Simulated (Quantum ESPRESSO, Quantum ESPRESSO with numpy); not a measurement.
# NaI: polar coupling, polarons and model mobilities, part 2 of 2

Wanted: Fröhlich constants, polaron energies and a first estimate of mobilities in NaI.

Quantum ESPRESSO 7.5; DFT PBEsol, scalar-relativistic, plane waves, PseudoDojo norm-conserving pseudopotentials.

So far, mean eps_0 (ions relaxed, fixed cell): step 6 (modes, infrared intensities and the static constant) 8.09.

## 8. Polaron and mobility models

The masses and dielectric data now enter closed formulas: Feynman's polaron for polar coupling, and, with the potentials and the stiffness, relaxation times for acoustic, polar and impurity scattering.

This step: DFT PBEsol, scalar-relativistic, plane waves, PseudoDojo norm-conserving pseudopotentials (Quantum ESPRESSO with numpy post-processing).

This step gave:

| Quantity | Value |
| --- | --- |
| electron hydrogenic level | 54.3 meV, effective-mass donor or acceptor, conductivity mass and static constant |
| electron bohr radius | 16.4 Å |

Parabolic valleys; elastic rates added, polar scattering with in-scattering (Rode's ladder). Electrons at 300 K, model:

```
n = N_ionised (cm^-3)  mobility (cm²/Vs)  |S| (uV/K)  conductivity (S/cm)  power factor (uW/cm K²)
              1.00e15               72.7         921               0.0116                  0.00987
              1.00e16               72.2         723                0.116                   0.0605
              1.00e17               69.9         528                 1.12                    0.313
              1.00e18                 65         340                 10.4                      1.2
              1.00e19               66.6         162                  107                     2.81
              1.00e20               78.6          47                 1260                     2.82
```

Isotropic Froehlich model, one effective LO mode; binding, v, w, mass and radius near 0 K, while the mobility takes v and w at 300 K. Polarons, by row:

```
 carrier  Froehlich alpha  alpha hw (meV)  Feynman binding energy (meV)     v     w  model mass v²/w² (band masses)  radius (Å)  Hellwarth mobility at 300 K (cm²/Vs)
electron             2.19            44.8                          46.4  3.23  2.64                             1.5        44.7                                  47.7
    hole             6.76             138                           160  5.55  1.62                            11.8        6.63                                 0.801
```

300 K, model. The mobility, electron, mobility by carriers:

```
carriers (cm^-3)  mobility, electron, mobility (cm²/Vs)
          1.0e15                                   72.7
          1.0e16                                   72.2
          1.0e17                                   69.9
          1.0e18                                     65
          1.0e19                                   66.6
          1.0e20                                   78.6
```

Models at n = N_ionised = 1e16 cm^-3; no intervalley or optical deformation scattering. Electron mobility against temperature; values in cm²/Vs:

```
temperature (K)  Hellwarth polaron  acoustic  polar optical  impurity  total
            100                148     1.4e5            471      8950    401
            150               83.7     77600            180     14000    170
            200               63.4     50400            113     19500    110
            300               47.7     27400             73     31600   72.2
            400               40.6     17800           59.1     44900   58.6
            500               36.4     12800           51.6     59200   51.2
            700               31.2      7700           43.1     90400   42.7
```

Models at n = N_ionised = 1e16 cm^-3; no intervalley or optical deformation scattering. The hole mobility, Hellwarth polaron by temperature:

```
temperature (K)  hole mobility, Hellwarth polaron (cm²/Vs)
            100                                       2.08
            150                                       1.08
            200                                      0.876
            300                                      0.801
            400                                      0.797
            500                                      0.799
            700                                      0.794
```

Formulas: α = (e²/4πε₀ħ)(1/ε∞ − 1/ε₀)√(m/2ħω) with the density-of-states mass of one valley; Feynman's variational v and w at temperature (Ōsaka), with Hellwarth's mobility on the conductivity mass; acoustic rate ∝ D² kT g(E)/C; Brooks–Herring impurities; elastic rates added at each energy, and the polar term solved with its in-scattering on Rode's ladder of energies E ± ħω; hydrogenic level 13.6 eV · m/ε₀² on the conductivity mass.

The models took:

| Quantity | Value |
| --- | --- |
| masses from | DFT PBEsol, scalar-relativistic, plane waves, PseudoDojo norm-conserving pseudopotentials  |
| coupling from | DFT PBEsol, scalar-relativistic, plane waves, PseudoDojo norm-conserving pseudopotentials  |
| ε∞ | 3.453  |
| ε static | 8.086  |
| LO energy | 20.48 meV, effective (Hellwarth-Biaggio B) |
| longitudinal modulus | 26.2 GPa |
| potential reference | deepest semicore band  |
| electron DOS mass | 0.261 m_e, one valley and band |
| electron conductivity mass | 0.261 m_e |
| electron valleys or bands | 1  |
| electron deformation potential | 1.29 eV (0.5 at least) |
| hole DOS mass | 2.5 m_e, one valley and band |
| hole conductivity mass | 1.73 m_e |
| hole valleys or bands | 3  |

## 9. What came out

* electron polaron: α = 2.19, binding 46.4 meV, Hellwarth mobility (polar modes) 47.7 cm²/Vs at 300 K
* hole polaron: α = 6.76, binding 160 meV, Hellwarth mobility (polar modes) 0.801 cm²/Vs at 300 K
* electron mobility, model, 300 K, 1e17 cm⁻³: 69.9 cm²/Vs
* electron hydrogenic level: 54.3 meV, effective-mass donor or acceptor, conductivity mass and static constant
* electron bohr radius: 16.4 Å

**Reading.** The electron couples with intermediate strength, and forms a large polaron of raised mass. The hole couples strongly (α over 6): the continuum model fails near the lattice spacing, and a small polaron is likely. No relaxation-time mobility is given for the hole: its polar coupling is too strong for a scattering picture. The continuum model cannot tell whether a carrier traps itself on a few atoms, as holes do in many halides and oxides. Two models stand side by side: the polaron model dresses the carrier and counts polar modes alone, while the relaxation-time model keeps the bare mass and adds acoustic and impurity scattering, so their mobilities need not agree. Hellwarth's formula also reads low where kT is well under the phonon energy, by about 3kT/2ħω. For electrons at 300 K and 1e16 cm⁻³ the polar optical scattering limits the model's mobility. These are closed-form models on parabolic, isotropic bands, good for trends. They leave out intervalley, optical deformation and piezoelectric scattering, so where polar coupling is weak the mobilities can be several times too high, for holes up to ten times. Semilocal functionals usually give gaps that are too small, and light masses that are too light along with them. Spin–orbit coupling is left out, which can shift and split bands of the heavier elements.

Wall times in the study that this comes from, which may hold more runs than are used here (PBEsol, NaI, 2 atoms, cutoff 88 Ry), on shared hosts:

| program | run | k-mesh | hardware | runs | wall time |
| --- | --- | --- | --- | --- | --- |
| Quantum ESPRESSO's pw.x | SCF | 6×6×6 | 4 MPI ranks of Arm Neoverse V1 | 1 | 8.1 s |
| Quantum ESPRESSO's pw.x | bands at fixed density | – | 4 MPI ranks of Arm Neoverse V1 | 1 | 54 s |
| Quantum ESPRESSO's ph.x | phonons by linear response | 6×6×6 | 4 MPI ranks of Arm Neoverse V1 | 1 | 2.2 min |
| Quantum ESPRESSO's dynmat.x | zone-centre modes, IR and Raman | 6×6×6 | 1 thread of Arm Neoverse V1 | 2 | 0.46 to 0.47 s each |

Each time is that of one step. Some steps read the files of earlier runs, which need not all be listed here.

[Launcher and loader lines and one remark on files are left out of these logs.]

[Logs are printed without paths, hosts, clocks, repeated set-up lines and the standing remarks that a program may print on its own settings, such as how far it seeks lower states.]

[Hosts, paths, dates, database ids (printed as entryN), source tags and the programs' standing remarks are cut or masked in the printed files.]
